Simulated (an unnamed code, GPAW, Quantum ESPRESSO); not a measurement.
# The (010) face of SrPb (16-atom slab): surface electronic structure, part 6 of 7

Wanted: the bands by layer, the work function or ionisation potential, and valence spectra of the (010) face of SrPb (16-atom slab).

What experiments report for this system:
- Band energy, surface Dirac point on Gamma-bar to X-bar line, energy below the Fermi level (binding energy): 20 meV (ARPES; flux-grown single crystal, cleaved in situ; 200 K; Surface-state crossing, not bulk; measured at 200 K to see bands above the Fermi level; depends on real cleavage surface, differs from ideal tight-binding surface calculation.). “Discovery of \^C2 rotation anomaly in topological crystalline insulator SrPb”, 2021, arxiv:2104.04717.

unnamed code, Quantum ESPRESSO 7.5 and GPAW 26.7.0; DFT, LDA, plane-wave PAW, default files, scalar-relativistic (the session's first sound run).

So far, work function, upper face (eV): step 3 (relaxation, LDA) 2.58; step 4 (layer-resolved bands, DOS and potential, LDA) 2.57; step 7 (Quantum ESPRESSO: planar potential) 2.58.

### Step 10. Quantum ESPRESSO: bands

Level of this step: DFT, LDA, plane waves, ultrasoft GBRV pseudopotentials, scalar-relativistic (Quantum ESPRESSO).

The main run's cell is run in Quantum ESPRESSO, with other potentials, to see which digits hang on the program.

bands.in

```
&control
  calculation = 'bands'
  prefix = 'pes'
  outdir = './tmp'
  pseudo_dir = './pp'
  verbosity = 'high'
/
&system
  ibrav = 0
  nat = 16
  ntyp = 2
  ecutwfc = 40.0
  ecutrho = 200.0
  occupations = 'smearing'
  nbnd = 125
  smearing = 'fd'
  degauss = 0.00367
/
&electrons
  conv_thr = 9.6e-08
  mixing_beta = 0.3
  electron_maxstep = 120
  mixing_mode = 'local-TF'
  diago_full_acc = .true.
/
ATOMIC_SPECIES
Sr 87.6200 sr_lda_v1.uspp.F.UPF
Pb 207.2000 pb_lda_v1.uspp.F.UPF
CELL_PARAMETERS angstrom
 5.018000000 0.000000000 0.000000000
 0.000000000 4.648000000 0.000000000
 0.000000000 0.000000000 35.573720000
ATOMIC_POSITIONS crystal
Sr 1.000000000 0.750000000 0.793299878
Pb 0.500000000 0.250000000 0.781723624
Pb 0.500000000 0.750000000 0.724199356
Sr 1.000000000 0.250000000 0.707628263
Sr 0.500000000 0.750000000 0.629774086
Pb 1.000000000 0.250000000 0.612764142
Pb 1.000000000 0.750000000 0.559132416
Sr 0.500000000 0.250000000 0.540567588
Sr 1.000000000 0.750000000 0.459432412
Pb 0.500000000 0.250000000 0.440867584
Pb 0.500000000 0.750000000 0.387235858
Sr 1.000000000 0.250000000 0.370225914
Sr 0.500000000 0.750000000 0.292371737
Pb 1.000000000 0.250000000 0.275800644
Pb 1.000000000 0.750000000 0.218276376
Sr 0.500000000 0.250000000 0.206700122
K_POINTS crystal
36
 0.50000000 0.00000000 0.00000000 1
 0.43750000 0.00000000 0.00000000 1
 0.37500000 0.00000000 0.00000000 1
 0.31250000 0.00000000 0.00000000 1
 0.25000000 0.00000000 0.00000000 1
 0.18750000 0.00000000 0.00000000 1
 ! [... 28 more points ...]
 0.50000000 0.10000000 0.00000000 1
 0.50000000 0.05000000 0.00000000 1
```

Started as:

```
> OMP_NUM_THREADS=1 mpirun -n 4 pw.x -nk 4 -in bands.in > bands.out
```

What it wrote:

```text
[banner, memory and clock lines left out]
Program PWSCF v.7.5 starts

          URL

     Atomic positions and unit cell read from directory:
     ./tmp/pes.save/

     Message from routine setup:
     using ibrav=0 with symmetry is DISCOURAGED, use correct ibrav instead

     G-vector sticks info

     bravais-lattice index     =            0
     lattice parameter (alat)  =       9.4826  a.u.
     unit-cell volume          =    5599.1572 (a.u.)^3
     number of atoms/cell      =           16
     number of atomic types    =            2
     number of electrons       =       192.00
     number of Kohn-Sham states=          125
     kinetic-energy cutoff     =      40.0000  Ry
     charge density cutoff     =     200.0000  Ry
     Exchange-correlation= SLA  PZ   NOGX NOGC
                           (   1   1   0   0   0   0   0)

     celldm(1)=   9.482646  celldm(2)=   0.000000  celldm(3)=   0.000000
     celldm(4)=   0.000000  celldm(5)=   0.000000  celldm(6)=   0.000000

     crystal axes: (cart. coord. in units of alat)
               a(1) = (   1.000000   0.000000   0.000000 )
               a(2) = (   0.000000   0.926265   0.000000 )
               a(3) = (   0.000000   0.000000   7.089223 )

     reciprocal axes: (cart. coord. in units 2 pi/alat)
               b(1) = (  1.000000  0.000000  0.000000 )
               b(2) = (  0.000000  1.079604  0.000000 )
               b(3) = (  0.000000  0.000000  0.141059 )

     PseudoPot. # 1 for Sr read from file:
     ./pp/sr_lda_v1.uspp.F.UPF
     Pseudo is Ultrasoft + core correction, Zval = 10.0
     Generated by new atomic code, or converted to UPF format
     Using radial grid of  883 points,  6 beta functions with:
                l(1) =   0
                l(2) =   0
                l(3) =   1
[...]
Q(r) pseudized with  6 coefficients,  rinner =    1.400   1.400   1.400
                                                       1.400   1.400

     PseudoPot. # 2 for Pb read from file:
     ./pp/pb_lda_v1.uspp.F.UPF
     Pseudo is Ultrasoft + core correction, Zval = 14.0
     Generated by new atomic code, or converted to UPF format
     Using radial grid of  899 points,  6 beta functions with:
[...]
l(5) =   2
                l(6) =   2
     Q(r) pseudized with  6 coefficients,  rinner =    1.000   1.000   1.000
                                                       1.000   1.000

     atomic species   valence    mass     pseudopotential
     Sr               10.00    87.62000     Sr( 1.00)
     Pb               14.00   207.20000     Pb( 1.00)

      8 Sym. Ops., with inversion, found ( 6 have fractional translation)

                                    s                        frac. trans.

      isym =  1     identity

 cryst.   s( 1) = (     1          0          0      )
                  (     0          1          0      )
[...]
(  0.0000000 -1.0000000  0.0000000 )       (  0.4631327 )
                  (  0.0000000  0.0000000  1.0000000 )       (  0.0000000 )

      isym =  8     inv. 180 deg rotation - cart. axis [1,0,0]

 cryst.   s( 8) = (    -1          0          0      )
[...]
cart.    s( 8) = ( -1.0000000  0.0000000  0.0000000 )
                  (  0.0000000  1.0000000  0.0000000 )
                  (  0.0000000  0.0000000  1.0000000 )

   Cartesian axes

     site n.     atom                  positions (alat units)
         1        Sr     tau(   1) = (   1.0000000   0.6946991   5.6238796  )
         2        Pb     tau(   2) = (   0.5000000   0.2315664   5.5418129  )
         3        Pb     tau(   3) = (   0.5000000   0.6946991   5.1340106  )
         4        Sr     tau(   4) = (   1.0000000   0.2315664   5.0165344  )
         5        Sr     tau(   5) = (   0.5000000   0.6946991   4.4646088  )
         6        Pb     tau(   6) = (   1.0000000   0.2315664   4.3440215  )
[...]
Crystallographic axes

     site n.     atom                  positions (cryst. coord.)
[...]
13        Sr     tau(  13) = (  0.5000000  0.7500000  0.2923717  )
        14        Pb     tau(  14) = (  1.0000000  0.2500000  0.2758006  )
        15        Pb     tau(  15) = (  1.0000000  0.7500000  0.2182764  )
        16        Sr     tau(  16) = (  0.5000000  0.2500000  0.2067001  )

     number of k points=    36  Fermi-Dirac smearing, width (Ry)=  0.0037
                       cart. coord. in units 2pi/alat
        k(    1) = (   0.5000000   0.0000000   0.0000000), wk =   0.0555556
        k(    2) = (   0.4375000   0.0000000   0.0000000), wk =   0.0555556
        k(    3) = (   0.3750000   0.0000000   0.0000000), wk =   0.0555556
[...]
cryst. coord.
[...]
k(   35) = (   0.5000000   0.1000000   0.0000000), wk =   0.0555556
        k(   36) = (   0.5000000   0.0500000   0.0000000), wk =   0.0555556

     Dense  grid:   267243 G-vectors     FFT dimensions: (  48,  40, 320)

     Smooth grid:   191235 G-vectors     FFT dimensions: (  40,  36, 288)

     Check: negative core charge=   -0.000006

     The potential is recalculated from file :
     ./tmp/pes.save/charge-density

     negative rho (up, down):  6.491E-01 0.000E+00
     Starting wfcs are  176 randomized atomic wfcs

     Band Structure Calculation
     Davidson diagonalization with overlap

     Computing kpt #:     1  of     9 on this pool

     Computing kpt #:     2  of     9 on this pool

     Computing kpt #:     3  of     9 on this pool
```

The run was cut off at its time limit.

### Step 11. GPAW, plane waves

This step: DFT, LDA, PAW datasets of GPAW, plane waves, scalar-relativistic (GPAW 26.7.0).

GPAW, with its own PAW datasets and plane waves, is a further check on the main run's cell.

run.py

```python
import json
import numpy as np
from ase import Atoms
from ase.parallel import paropen
from gpaw import GPAW, PW, FermiDirac, Mixer, MixerDif, setup_paths

atoms = Atoms(['Sr', 'Pb', 'Pb', 'Sr', 'Sr', 'Pb', 'Pb', 'Sr', 'Sr', 'Pb', 'Pb', 'Sr', 'Sr', 'Pb', 'Pb', 'Sr'],
              cell=[[5.018, 0.0, 0.0], [0.0, 4.648, 0.0], [0.0, 0.0, 35.57372]],
              scaled_positions=[[1.0, 0.75, 0.7933], [0.5, 0.25, 0.781724], [0.5, 0.75, 0.724199], [1.0, 0.25, 0.707628], [0.5, 0.75, 0.629774], [1.0, 0.25, 0.612764], [1.0, 0.75, 0.559132], [0.5, 0.25, 0.540568], [1.0, 0.75, 0.459432], [0.5, 0.25, 0.440868], [0.5, 0.75, 0.387236], [1.0, 0.25, 0.370226], [0.5, 0.75, 0.292372], [1.0, 0.25, 0.275801], [1.0, 0.75, 0.218276], [0.5, 0.25, 0.2067]],
              pbc=(True, True, True))
params = dict(mode=PW(420),
              xc='LDA',
              kpts={'size': (8, 8, 1), 'gamma': True},
              occupations=FermiDirac(0.05),
              nbands=-29,
              maxiter=200,
              txt='gs.txt',
              mixer=Mixer(0.05, 8, 80))
atoms.calc = calc = GPAW(**params)
atoms.get_potential_energy()
ef = calc.get_fermi_level()
nk, ns = len(calc.get_ibz_k_points()), calc.get_number_of_spins()
out = dict(free=atoms.get_potential_energy(force_consistent=True), ef=ef, nel=calc.get_number_of_electrons(), cell=atoms.cell[:], frac=atoms.get_scaled_positions(wrap=False),
           eig=[[calc.get_eigenvalues(k, s) for k in range(nk)] for s in range(ns)], forces=atoms.get_forces(apply_constraint=False))
out['v'] = calc.get_electrostatic_potential().mean(axis=(0, 1))
out['site_potential'] = calc.get_atomic_electrostatic_potentials()
dos = calc.dos(shift_fermi_level=False)
e = ef + np.arange(-30, 12, 0.05)
out['e'], out['dos'] = e - ef, dos.raw_dos(e, width=0.15)
kpts = [[0.5, 0.0, 0.0], [0.4375, 0.0, 0.0], [0.375, 0.0, 0.0], [0.3125, 0.0, 0.0], ..., [0.5, 0.05, 0.0]]  # list cut here
bands = calc.fixed_density(kpts=kpts, symmetry='off', txt='bands.txt', convergence={'bands': -7})
out['band_e'] = [[bands.get_eigenvalues(k, s) for k in range(len(kpts))] for s in range(ns)]
bands.write('bands.gpw', mode='all')
with paropen('out.json', 'w') as f:
    json.dump(out, f, default=lambda a: a.tolist())
```

Started as:

```
> OMP_NUM_THREADS=1 mpirun -n 4 gpaw python run.py > run.log
```

What it wrote:

```text
__  _  _
 | _ |_)|_||  |
 |__||  | ||/\| - 26.7.0

units:  Angstrom and eV
cores:  4
OpenMP: True

Versions:

Paths:

Git-hashes:

OMP_NUM_THREADS: 1

Environment variables:
  GPAW_CPUPY:          False
  GPAW_DEBUG:          False
  GPAW_MPI_BACKEND:    cgpaw
  GPAW_MPI_OPTIONS:    None
  GPAW_NO_C_EXTENSION: False
  GPAW_NO_GPU_MPI:     False
  GPAW_TRACE:          False
  GPAW_USE_GPUS:       False

Input parameters:
  mode=PW(ecut=420.0),
  kpts=MonkhorstPack(size=(8, 8, 1), gamma=True),
  maxiter=200,
  mixer=Pulay(name='pulay', nmaxold=8, beta=0.05, weight=80, sigma=0.015, g_ss=None),
  nbands=-29,
  occupations=Occupations(name='fermi-dirac', width=0.05, fixmagmom=False),
  xc=XC(name='LDA')

Diagonalizing LCAO Hamiltonian
Converting LCAO to pw mode
    .-----------.
   /|           |
  / |           |
 *  |           |
 |  |           |
 |  |           |
 |  |           |
[...]
| Sr           |
[...]
|  |   Pb      |
 |  |    Pb     |
[...]
|Sr|           |
[...]
|  |    Sr     |
[...]
|Pb|           |
 | Pb           |
[...]
|  |   Sr      |
[...]
| Sr           |
[...]
|  |   Pb      |
 |  |    Pb     |
[...]
|Sr|           |
[...]
|  |    Sr     |
[...]
|Pb|           |
 | Pb           |
[...]
|  |   Sr      |
[...]
|  |           |
 |  |           |
 |  .-----------.
 | /           /
 |/           /
 *-----------*

Atoms  # Å, Bohr magnetons
|    | symbol |        x |        y |         z |    initial magnetic moments |
|----|--------|----------|----------|-----------|-----------------------------|
|  0 |     Sr | 5.018000 | 3.486000 | 28.220632 | ( 0.0000,  0.0000,  0.0000) |
|  1 |     Pb | 2.509000 | 1.162000 | 27.808831 | ( 0.0000,  0.0000,  0.0000) |
|  2 |     Pb | 2.509000 | 3.486000 | 25.762452 | ( 0.0000,  0.0000,  0.0000) |
|  3 |     Sr | 5.018000 | 1.162000 | 25.172960 | ( 0.0000,  0.0000,  0.0000) |
|  4 |     Sr | 2.509000 | 3.486000 | 22.403404 | ( 0.0000,  0.0000,  0.0000) |
|  5 |     Pb | 5.018000 | 1.162000 | 21.798295 | ( 0.0000,  0.0000,  0.0000) |
[...]
| 12 |     Sr | 2.509000 | 3.486000 | 10.400760 | ( 0.0000,  0.0000,  0.0000) |
| 13 |     Pb | 5.018000 | 1.162000 |  9.811268 | ( 0.0000,  0.0000,  0.0000) |
| 14 |     Pb | 5.018000 | 3.486000 |  7.764889 | ( 0.0000,  0.0000,  0.0000) |
| 15 |     Sr | 2.509000 | 1.162000 |  7.353088 | ( 0.0000,  0.0000,  0.0000) |

Unit cell  # Å
| periodic |        x |        y |         z |   lengths |    angles |
[...]
|   6s |  2.000 |     -12.249 |    1.259 |
    |   6p |  2.000 |      -3.713 |    1.275 |
    |   5d | 10.000 |     -21.326 |    1.217 |
    |    s |        |      14.962 |    1.259 |
    |    p |        |      23.498 |    1.275 |
    |    d |        |       5.885 |    1.217 |

    Using partial waves for Pb as LCAO basis

Reference energy: -5226941.349555  # eV

eigensolver:
  PPCG
  Converge bands: occupied
  niter=2

density mixing:
  Pulay-Mixer
  Linear mixing parameters: 0.05
  Old densities: 8
  Fourier metric: weight=80, sigma=0.015

occupation numbers:
  Fermi-Dirac:
    width: 0.0500  # eV

poisson solver:
  ecut: 3360.0  # eV

xc functional:
  name: None

convergence criteria:
- Maximum [total energy] change in last 3 cyles: 0.0005 eV / valence electron
- Maximum integral of absolute [dens]ity change: 0.0001 electrons / valence electron
- Maximum integral of absolute [eigenst]ate change: 4e-08 eV^2 / valence electron
maximum number of iterations: 200

SCF iterations
|iter     |      energy | eigst |  dens |
|---------|-------------|-------|-------|
|iter:   1|  -60.282714 | +0.35 |       |
|iter:   2|  -61.406881 | -0.62 | -1.31 |
|iter:   3|  -60.893963 | -1.53 | -1.35 |
|iter:   4|  -60.612220 | -1.94 | -1.46 |
|iter:   5|  -60.446437 | -2.32 | -1.58 |
|iter:   6|  -60.380358 | -2.58 | -1.73 |
|iter:   7|  -60.367903c| -3.49 | -1.86 |
|iter:   8|  -60.357238c| -3.55 | -1.91 |
|iter:   9|  -60.352727c| -2.68 | -1.97 |
[...]
|iter:  17|  -60.356520c| -5.97 | -3.68 |
|iter:  18|  -60.356555c| -6.15 | -3.80 |
|iter:  19|  -60.356568c| -6.74 | -4.01c|
|iter:  20|  -60.356569c| -7.35 | -4.18c|
|iter:  21|  -60.356568c| -7.68c| -4.27c|

Converged in 21 steps
Energy contributions relative to reference atoms: (reference = -5226941.349555)

Energy contributions:
  Kinetic:          47.230153
  Coulomb:         -25.468334
  Zero:             -0.651114
  External:          0.000000
  Xc:              -81.441271
  Entropy:          -0.052002
  Spinorbit:         0.000000
  ----------------------------
  Free energy:     -60.382569
  Extrapolated:    -60.356568

dipole moment: (-163.677785, 0.000026, 0.000159)  # |e|*Ang

Fermi level: 3.290
Eigenvalues  # (at kpt = [0.000, 0.000, 0.000])
| band index |      eig [eV] | occ [0-2] |
|------------|---------------|-----------|
|          0 |       -33.009 |     2.000 |
|        ... |               |           |
|         88 |         2.093 |     2.000 |
|         89 |         2.192 |     2.000 |
[...]
|        103 |         4.529 |     0.000 |
|        ... |               |           |
|        124 |         6.742 |     0.000 |

No gap
No difference between direct/indirect transitions

Forces  # eV/Ang
|       x |        y |        z |
|---------|----------|----------|
| 0.00000 | -0.00000 |  0.02250 |  # Sr   0
| 0.00000 | -0.00001 | -0.05287 |  # Pb   1
| 0.00000 |  0.00003 |  0.04272 |  # Pb   2
[...]
| 0.00000 | -0.00001 |  0.05255 |  # Pb  14
| 0.00000 |  0.00001 | -0.02266 |  # Sr  15

```

The run was cut off at its time limit.

[end of part 6 of 7]

[Logs are printed without paths, hosts, clocks, repeated set-up lines and the standing remarks that a program may print on its own settings, such as how far it seeks lower states.]

[Hosts, paths, dates, database ids (printed as entryN), source tags and the programs' standing remarks are cut or masked in the printed files.]

[Maps of the electrostatic potential energy from the unnamed code leave out the sawtooth potential of an applied field or a dipole correction, so their vacuum need not be flat; work functions include it.]
